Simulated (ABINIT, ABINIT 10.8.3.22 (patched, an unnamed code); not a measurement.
# Li2HN (R3m): one start, several treatments of the self-energy

How much does the gap of Li2HN (R3m) depend on the approximation to the self-energy?

Main program and level: ABINIT 10.8.3.22 (patched build); PBEsol and many-body steps on it, plane waves.

## 1. Starting point

Symmetry: R3m, No. 160, trigonal system. The conventional cell has a = 3.603 Å, b = 3.603 Å, c = 9.097 Å, α = 90.00°, β = 90.00°, γ = 120.00°. Li has 1 H at 1.76 Å and 3 N at 2.09 Å nearest. Nearest to Li lie 4 N at 2.07 to 2.29 Å and 3 H at 2.08 Å. H has 1 N at 1.03 Å and 4 Li at 1.76 to 2.08 Å nearest. Nearest to N lie 1 H at 1.03 Å and 7 Li at 2.07 to 2.29 Å. Farther neighbours and most contacts between anions are not listed.

The cell and positions are those that the Materials Project relaxed with its own functionals (PBE, PBE+U or r2SCAN), kept fixed.

## 2. Empty states on the mesh, 4×4×4 mesh, 91 bands

This step: ABINIT 10.8.3.22 (patched build); DFT, PBEsol, plane waves, norm-conserving pseudopotentials.

The sums over transitions need many empty states on a uniform mesh; this step solves for them.

run.abi reads:

```
acell 3*1.0 Angstrom
rprim 
  1.801550854310 1.040125870694 3.032341226900
  -1.801550854310 1.040125870694 3.032341226900
  0.000000000000 -2.080251741389 3.032341226900
ntypat 3
znucl 3 1 7
natom 4
typat 1 1 2 3
xred 
  0.282210000000 0.282210000000 0.282210000000
  0.747246000000 0.747246000000 0.747246000000
  0.088517000000 0.088517000000 0.088517000000
  0.975026000000 0.975026000000 0.975026000000
pp_dirpath "pseudos"
pseudos "Li.upf, H.upf, N.upf"
ecut 36
ngkpt 4 4 4
nshiftk 1
shiftk 0 0 0
kptopt 1
chksymbreak 0
iscf -2
irdden 1
istwfk *1
nband 91
nbdbuf 8
tolwfr 1e-09
nstep 60
prtvol 0
indata_prefix "in"
outdata_prefix "out"
tmpdata_prefix "tmp"
```

Launch:

```console
> abinit run.abi > log
```

Numbers of over 12 decimals in the logs are rounded to 6 here.

Output:

```text
.Version 10.8.3.22 of ABINIT. v10.8.2 released Aug 2026.

 Symmetries : space group R3 m (#160); Bravais hR (rhombohedral)
[... echo of the input left out ...]
== DATASET  1 ==================================================================
-   mpi_nproc: 1, omp_nthreads: -1 (-1 if OMP is not activated)

--- !DatasetInfo
iteration_state: {dtset: 1, }
dimensions: {natom: 4, nkpt: 13, mband: 91, nsppol: 1, nspinor: 1, nspden: 1, mpw: 2393, }
cutoff_energies: {ecut:  36.0, pawecutdg:  -1.0, }
[...]
3.38784    3.46328    3.47474    3.47474    3.55878    3.55878    3.56822    3.60286
   3.60286    3.61822    3.61822    3.66678    3.68075    3.68075    3.72990    3.72993
   3.73372    3.75151    3.77851
 prteigrs : prtvol=0 or 1, do not print more k-points.

== END DATASET(S) ==============================================================
================================================================================

 -outvars: echo values of variables after computation  --------
            nband          91
             nkpt          13
          spgroup         160
 [... the other variables as echoed above ...]

 Calculation completed.
```

The job ended after 52 s (1 MPI rank of Intel Xeon Platinum 8559C (Emerald Rapids), shared host; peak memory 0.1 GiB).

Numbers from this step:

- gap: 2.408 eV
- k of the valence top: 0, 0, 0
- k of the conduction bottom: 0, 0, 0
- least direct gap: 2.408 eV
- k points computed: 13
- lowest point of the top converged band, above the valence top: 89.4855 eV

On this mesh the gap is 2.408 eV.

The density comes from a self-consistent run that is not shown.

## 3. Screening, 4×4×4 mesh, 37 bands, screening to 114.3 eV

The RPA dielectric matrix is built and inverted for each q.

This step: RPA screening on PBEsol, plane waves, norm-conserving pseudopotentials.

Edit run.abi of step 2 so:

```diff
@@ -22,10 +22,11 @@
 chksymbreak 0
-iscf -2
-irdden 1
 istwfk *1
-nband 91
-nbdbuf 8
-tolwfr 1e-09
-nstep 60
-prtvol 0
+occopt 1
+irdwfk 1
+optdriver 3
+nband 37
+ecuteps 4.2
+inclvkb 2
+awtr 1
+symchi 1
 indata_prefix "in"
```

Launch:

```console
> abinit run.abi > log
```

Output:

```text
.Version 10.8.3.22 of ABINIT. v10.8.2 released Aug 2026.

 Symmetries : space group R3 m (#160); Bravais hR (rhombohedral)
[... echo of the input left out ...]
== DATASET  1 ==================================================================
-   mpi_nproc: 1, omp_nthreads: -1 (-1 if OMP is not activated)

--- !DatasetInfo
iteration_state: {dtset: 1, }
dimensions: {natom: 4, nkpt: 13, mband: 37, nsppol: 1, nspinor: 1, nspden: 1, mpw: 2393, }
cutoff_energies: {ecut:  36.0, pawecutdg:  -1.0, }
electrons: {nelect:   1.20000000E+01, charge:   0.00000000E+00, occopt:   1.00000000E+00, tsmear:   1.00000000E-02, }

 SCREENING: Calculation of the susceptibility and dielectric matrices

 Based on a program developped by R.W. Godby, V. Olevano, G. Onida, and L. Reining.
 Incorporated in ABINIT by V. Olevano, G.-M. Rignanese, and M. Torrent.
.Using double precision arithmetic ; gwpc =  8

[... cell and pseudopotentials left out ...]
--------------------------------------------------------------------------------

 ==== K-mesh for the wavefunctions ====
 Number of points in the irreducible wedge :    13
[... list of points left out ...]
 Together with  6 symmetry operations and time-reversal symmetry
 yields    64 points in the full Brillouin Zone.

 ==== Q-mesh for the screening function ====
 Number of points in the irreducible wedge :    13
[... list of points left out ...]
 Together with  6 symmetry operations and time-reversal symmetry
 yields    64 points in the full Brillouin Zone.

 setmesh: FFT mesh size selected  =    25x   25x   25
          total number of points  =        15625

 vcoul_init : cutoff-mode = AUXILIARY_FUNCTION
 q-points for optical limit:   1
     1)      0.000010    0.000020    0.000030

- screening: taking advantage of time-reversal symmetry
- Maximum band index for partially occupied states nbvw = 6
- Remaining bands to be divided among processors   nbcw = 31
- Number of bands treated by each node ~31

 Number of electrons calculated from density =   12.0000; Expected =   12.0000
 average of density, n =  0.052158
 r_s =    1.6603
 omega_plasma =   22.0301 [eV]

 calculating chi0 at frequencies [eV] :
  1    0.000000E+00    0.000000E+00
  2    0.000000E+00    2.203013E+01

--------------------------------------------------------------------------------
  q-point number  1        q = ( 0.000000, 0.000000, 0.000000) [r.l.u.]
--------------------------------------------------------------------------------
[... chi0 elements left out ...]
 For q-point:  0.000010 0.000020 0.000030
  dielectric constant =   3.6342
  dielectric constant without local fields =   4.1518

  Average fulfillment of the sum rule on Im[epsilon] for q-point    1 :     50.84  [%]
[... wings left out ...]
  q-point number  2        q = ( 0.250000, 0.000000, 0.000000) [r.l.u.]
--------------------------------------------------------------------------------
[... chi0 elements left out ...]
  Average fulfillment of the sum rule on Im[epsilon] for q-point    2 :     68.56  [%]

 [... 11 further q-points ...]
```

It took 16 s on 1 MPI rank; peak memory 0.2 GiB.

This step gave:

| Item | Value |
| --- | --- |
| ε∞ with local fields, on this mesh, along the program's q direction | 3.634 |
| the same without local fields | 4.152 |
| plasma frequency | 22.03 eV |
| plane waves in the screening matrix | 101 |

Local fields lower ε∞ by 12 %. On a Γ-centred mesh this coarse the value itself is usually too large, while a short band sum pulls it down.

## 4. G0W0, Godby-Needs plasmon pole

The self-energy is evaluated for the states that the input lists, and the levels follow from it, in one-shot runs by the linearised quasiparticle equation.

This step: G0W0 on PBEsol, plane waves, norm-conserving pseudopotentials.

Edit run.abi of step 3 so:

```diff
@@ -25,8 +25,15 @@
 irdwfk 1
-optdriver 3
+optdriver 4
 nband 37
+gwcalctyp 0
+ecutsigx 36
+symsigma 1
+nkptgw 1
+kptgw 
+  0.0000000000 0.0000000000 0.0000000000
+bdgw 
+  5 8
 ecuteps 4.2
-inclvkb 2
-awtr 1
-symchi 1
+irdscr 1
+ppmodel 1
 indata_prefix "in"
```

Launch:

```console
> abinit run.abi > log
```

Output:

```text
.Version 10.8.3.22 of ABINIT. v10.8.2 released Aug 2026.

 Symmetries : space group R3 m (#160); Bravais hR (rhombohedral)
[... echo of the input left out ...]
== DATASET  1 ==================================================================
-   mpi_nproc: 1, omp_nthreads: -1 (-1 if OMP is not activated)

--- !DatasetInfo
iteration_state: {dtset: 1, }
dimensions: {natom: 4, nkpt: 13, mband: 37, nsppol: 1, nspinor: 1, nspden: 1, mpw: 2393, }
cutoff_energies: {ecut:  36.0, pawecutdg:  -1.0, }
electrons: {nelect:   1.20000000E+01, charge:   0.00000000E+00, occopt:   1.00000000E+00, tsmear:   1.00000000E-02, }

 SIGMA: Calculation of the GW corrections

 Based on a program developped by R.W. Godby, V. Olevano, G. Onida, and L. Reining.
 Incorporated in ABINIT by V. Olevano, G.-M. Rignanese, and M. Torrent.
.Using double precision arithmetic ; gwpc =  8

[... cell and pseudopotentials left out ...]
--------------------------------------------------------------------------------

 ==== K-mesh for the wavefunctions ====
 Number of points in the irreducible wedge :    13
[... list of points left out ...]
 Together with  6 symmetry operations and time-reversal symmetry
 yields    64 points in the full Brillouin Zone.

 ==== Q-mesh for screening function ====
 Number of points in the irreducible wedge :    13
[... list of points left out ...]
 Together with  6 symmetry operations and time-reversal symmetry
 yields    64 points in the full Brillouin Zone.

 vcoul_init : cutoff-mode = AUXILIARY_FUNCTION
 q-points for optical limit:   1
     1)      0.000010    0.000020    0.000030
 setmesh: FFT mesh size selected  =    40x   40x   40
          total number of points  =        64000

 Number of electrons calculated from density =   12.0000; Expected =   12.0000
 average of density, n =  0.052158
 r_s =    1.6603
 omega_plasma =   22.0301 [eV]

 === KS Band Gaps ===
  >>>> For spin  1
   Minimum direct gap =   2.4084 [eV], located at k-point      :   0.0000  0.0000  0.0000
   Fundamental gap    =   2.4084 [eV], Top of valence bands at :   0.0000  0.0000  0.0000
                                       Bottom of conduction at :   0.0000  0.0000  0.0000
 SIGMA fundamental parameters:
 PLASMON POLE MODEL  1
 number of plane-waves for SigmaX                 2373
 number of plane-waves for SigmaC and W            101
 number of plane-waves for wavefunctions          2373
 number of bands                                    37
 number of independent spin polarizations            1
 number of spinorial components                      1
 number of k-points in IBZ                          13
 number of q-points in IBZ                          13
 number of symmetry operations                       6
 number of k-points in BZ                           64
 number of q-points in BZ                           64
 number of frequencies for dSigma/dE                 9
 frequency step for dSigma/dE [eV]                0.25
 number of omega for Sigma on real axis              0
 max omega for Sigma on real axis  [eV]           0.00
 zcut for avoiding poles [eV]                     0.10

 EPSILON^-1 parameters (SCR file):
 dimension of the eps^-1 matrix on file            101
 dimension of the eps^-1 matrix used               101
 number of plane-waves for wavefunctions          2373
 number of bands                                    37
 number of q-points in IBZ                          13
 number of frequencies                               2
 number of real frequencies                          1
 number of imag frequencies                          1

 matrix elements of self-energy operator (all in [eV])

 Perturbative Calculation

--- !SelfEnergy_ee
iteration_state: {dtset: 1, }
kpoint     : [   0.000,    0.000,    0.000, ]
spin       : 1
KS_gap     :    2.408
QP_gap     :    3.936
Delta_QP_KS:    1.528
data: !SigmaeeData |
     Band     E0 <VxcDFT>   SigX SigC(E0)      Z dSigC/dE  Sig(E)    E-E0       E
        5   1.344 -15.942 -19.982   3.322   0.772  -0.296 -16.495  -0.554   0.791
        6   1.344 -15.942 -19.982   3.322   0.772  -0.296 -16.495  -0.554   0.791
        7   3.753 -10.253  -5.816  -3.247   0.819  -0.221  -9.279   0.974   4.727
        8   8.129  -9.332  -4.079  -3.695   0.824  -0.213  -8.048   1.284   9.412

== END DATASET(S) ==============================================================
================================================================================

 -outvars: echo values of variables after computation  --------
           etotal      0.0000000000E+00
            nband          37
             nkpt          13
          spgroup         160
 [... the other variables as echoed above ...]

 Calculation completed.
```

It took 2.7 s on 1 MPI rank; peak memory 0.2 GiB.

This step gave:

```yaml
g0w0_gap_on_the_points_computed: 3.936 eV
starting_gap_on_the_mesh: 2.408 eV
k_of_the_valence_top: 0, 0, 0
k_of_the_conduction_bottom: 0, 0, 0
z_at_the_valence_top: 0.772
z_at_the_conduction_bottom: 0.819
least_direct_g0w0_gap_on_the_computed_points: 3.936 eV
```

The gap on the mesh goes from 2.41 eV to 3.94 eV, a correction of +1.53 eV.

## 5. G0W0, von der Linden-Horsch plasmon pole

Edit run.abi of step 4 so:

```diff
@@ -37,3 +37,3 @@
 irdscr 1
-ppmodel 1
+ppmodel 3
 indata_prefix "in"
```

Launch:

```console
> abinit run.abi > log
```

Output:

```text
.Version 10.8.3.22 of ABINIT. v10.8.2 released Aug 2026.

 Symmetries : space group R3 m (#160); Bravais hR (rhombohedral)
[... echo of the input left out ...]
== DATASET  1 ==================================================================
-   mpi_nproc: 1, omp_nthreads: -1 (-1 if OMP is not activated)

--- !DatasetInfo
iteration_state: {dtset: 1, }
dimensions: {natom: 4, nkpt: 13, mband: 37, nsppol: 1, nspinor: 1, nspden: 1, mpw: 2393, }
cutoff_energies: {ecut:  36.0, pawecutdg:  -1.0, }
electrons: {nelect:   1.20000000E+01, charge:   0.00000000E+00, occopt:   1.00000000E+00, tsmear:   1.00000000E-02, }

 SIGMA: Calculation of the GW corrections

 Based on a program developped by R.W. Godby, V. Olevano, G. Onida, and L. Reining.
 Incorporated in ABINIT by V. Olevano, G.-M. Rignanese, and M. Torrent.
.Using double precision arithmetic ; gwpc =  8

[... cell and pseudopotentials left out ...]
--------------------------------------------------------------------------------

 ==== K-mesh for the wavefunctions ====
 Number of points in the irreducible wedge :    13
[... list of points left out ...]
 Together with  6 symmetry operations and time-reversal symmetry
 yields    64 points in the full Brillouin Zone.

 ==== Q-mesh for screening function ====
 Number of points in the irreducible wedge :    13
[... list of points left out ...]
 Together with  6 symmetry operations and time-reversal symmetry
 yields    64 points in the full Brillouin Zone.

 vcoul_init : cutoff-mode = AUXILIARY_FUNCTION
 q-points for optical limit:   1
     1)      0.000010    0.000020    0.000030
 setmesh: FFT mesh size selected  =    40x   40x   40
          total number of points  =        64000

 Number of electrons calculated from density =   12.0000; Expected =   12.0000
[...]
number of k-points in IBZ                          13
 number of q-points in IBZ                          13
 number of symmetry operations                       6
 number of k-points in BZ                           64
 number of q-points in BZ                           64
 number of frequencies for dSigma/dE                 9
 frequency step for dSigma/dE [eV]                0.25
 number of omega for Sigma on real axis              0
 max omega for Sigma on real axis  [eV]           0.00
 zcut for avoiding poles [eV]                     0.10

 EPSILON^-1 parameters (SCR file):
 dimension of the eps^-1 matrix on file            101
 dimension of the eps^-1 matrix used               101
 number of plane-waves for wavefunctions          2373
 number of bands                                    37
 number of q-points in IBZ                          13
 number of frequencies                               2
 number of real frequencies                          1
 number of imag frequencies                          1

 matrix elements of self-energy operator (all in [eV])

 Perturbative Calculation

--- !SelfEnergy_ee
iteration_state: {dtset: 1, }
kpoint     : [   0.000,    0.000,    0.000, ]
spin       : 1
KS_gap     :    2.408
QP_gap     :    4.018
Delta_QP_KS:    1.610
data: !SigmaeeData |
     Band     E0 <VxcDFT>   SigX SigC(E0)      Z dSigC/dE  Sig(E)    E-E0       E
        5   1.344 -15.942 -19.982   3.108   0.848  -0.179 -16.733  -0.791   0.553
        6   1.344 -15.942 -19.982   3.108   0.848  -0.179 -16.733  -0.791   0.553
        7   3.753 -10.253  -5.816  -3.508   0.882  -0.134  -9.434   0.819   4.571
        8   8.129  -9.332  -4.079  -3.945   0.889  -0.125  -8.170   1.162   9.290

== END DATASET(S) ==============================================================
================================================================================

 -outvars: echo values of variables after computation  --------
           etotal      0.0000000000E+00
            nband          37
             nkpt          13
          spgroup         160
 [... the other variables as echoed above ...]

 Calculation completed.
```

It took 2.3 s on 1 MPI rank; peak memory 0.2 GiB.

Numbers from this step:

```yaml
g0w0_gap_on_the_points_computed: 4.018 eV
starting_gap_on_the_mesh: 2.408 eV
k_of_the_valence_top: 0, 0, 0
k_of_the_conduction_bottom: 0, 0, 0
z_at_the_valence_top: 0.848
z_at_the_conduction_bottom: 0.882
least_direct_g0w0_gap_on_the_computed_points: 4.018 eV
```

Against G0W0 in ABINIT (4×4×4 mesh, 37 bands, screening to 114.3 eV, Godby-Needs plasmon pole), the gap moves by +0.082 eV.

## 6. G0W0, Hybertsen-Louie plasmon pole

Edit run.abi of step 5 so:

```diff
@@ -37,3 +37,3 @@
 irdscr 1
-ppmodel 3
+ppmodel 2
 indata_prefix "in"
```

Launch:

```console
> abinit run.abi > log
```

Output:

```text
.Version 10.8.3.22 of ABINIT. v10.8.2 released Aug 2026.

 Symmetries : space group R3 m (#160); Bravais hR (rhombohedral)
[... echo of the input left out ...]
== DATASET  1 ==================================================================
-   mpi_nproc: 1, omp_nthreads: -1 (-1 if OMP is not activated)

--- !DatasetInfo
iteration_state: {dtset: 1, }
dimensions: {natom: 4, nkpt: 13, mband: 37, nsppol: 1, nspinor: 1, nspden: 1, mpw: 2393, }
cutoff_energies: {ecut:  36.0, pawecutdg:  -1.0, }
[...]
6   1.344 -15.942 -19.982   2.938   0.847  -0.181 -16.875  -0.933   0.411
        7   3.753 -10.253  -5.816  -3.494   0.869  -0.151  -9.434   0.819   4.571
        8   8.129  -9.332  -4.079  -3.979   0.870  -0.149  -8.224   1.108   9.236

== END DATASET(S) ==============================================================
================================================================================

 -outvars: echo values of variables after computation  --------
           etotal      0.0000000000E+00
            nband          37
             nkpt          13
          spgroup         160
 [... the other variables as echoed above ...]

 Calculation completed.
```

Wall time 3.1 s (1 MPI rank); peak memory 0.2 GiB.

This step gave:

| Property | Result |
| --- | --- |
| G0W0 gap on the points computed | 4.16 eV |
| starting gap on the mesh | 2.408 eV |
| k of the valence top | 0, 0, 0 |
| k of the conduction bottom | 0, 0, 0 |
| least direct G0W0 gap on the computed points | 4.16 eV |

Against G0W0 in ABINIT (4×4×4 mesh, 37 bands, screening to 114.3 eV, Godby-Needs plasmon pole), the gap moves by +0.224 eV.

## 7. One-shot COHSEX

This step: one-shot COHSEX on PBEsol, plane waves, norm-conserving pseudopotentials.

Edit run.abi of step 6 so:

```diff
@@ -27,3 +27,3 @@
 nband 37
-gwcalctyp 0
+gwcalctyp 7
 ecutsigx 36
@@ -37,3 +37,2 @@
 irdscr 1
-ppmodel 2
 indata_prefix "in"
```

Launch:

```console
> abinit run.abi > log
```

Output:

```text
.Version 10.8.3.22 of ABINIT. v10.8.2 released Aug 2026.

 Symmetries : space group R3 m (#160); Bravais hR (rhombohedral)
[... echo of the input left out ...]
== DATASET  1 ==================================================================
-   mpi_nproc: 1, omp_nthreads: -1 (-1 if OMP is not activated)

--- !DatasetInfo
iteration_state: {dtset: 1, }
dimensions: {natom: 4, nkpt: 13, mband: 37, nsppol: 1, nspinor: 1, nspden: 1, mpw: 2393, }
cutoff_energies: {ecut:  36.0, pawecutdg:  -1.0, }
[...]
6   1.344 -15.942 -19.982   0.975   1.000   0.000 -19.007  -3.065  -1.720
        7   3.753 -10.253  -5.816  -4.445   1.000   0.000 -10.261  -0.008   3.744
        8   8.129  -9.332  -4.079  -4.986   1.000   0.000  -9.066   0.266   8.394

== END DATASET(S) ==============================================================
================================================================================

 -outvars: echo values of variables after computation  --------
           etotal      0.0000000000E+00
            nband          37
             nkpt          13
          spgroup         160
 [... the other variables as echoed above ...]

 Calculation completed.
```

It took 1.8 s on 1 MPI rank; peak memory 0.17 GiB.

This step gave:

```
quasiparticle gap on the points computed              : 5.464 eV
starting gap on the mesh                              : 2.408 eV
k of the valence top                                  : 0, 0, 0
k of the conduction bottom                            : 0, 0, 0
least direct quasiparticle gap on the computed points : 5.464 eV
```

Against G0W0 in ABINIT (4×4×4 mesh, 37 bands, screening to 114.3 eV, Godby-Needs plasmon pole), the gap moves by +1.528 eV.

(Continued in part 2 of 2.)

[Paths, hosts, dates, memory and timing lines, banners, echoed tables and standing remarks are left out of the program output.]

[Logs are printed without paths, hosts, clocks, repeated set-up lines and the standing remarks that a program may print on its own settings, such as how far it seeks lower states.]

[Runs of the session that timed out or met a known fault of the program may be left out.]

[Hosts, paths, dates, database ids (printed as entryN), source tags and the programs' standing remarks are cut or masked in the printed files.]

[G0W0 gaps are taken among the corrected bands and points alone; a level outside them can change the order at an edge.]

[Where the unnamed code stands beside ABINIT at settings called matched, ABINIT's density can come from a denser mesh and the files from another edition; pairs whose starting gaps differed by over 0.03 eV were left out, so agreement reads better than it is.]
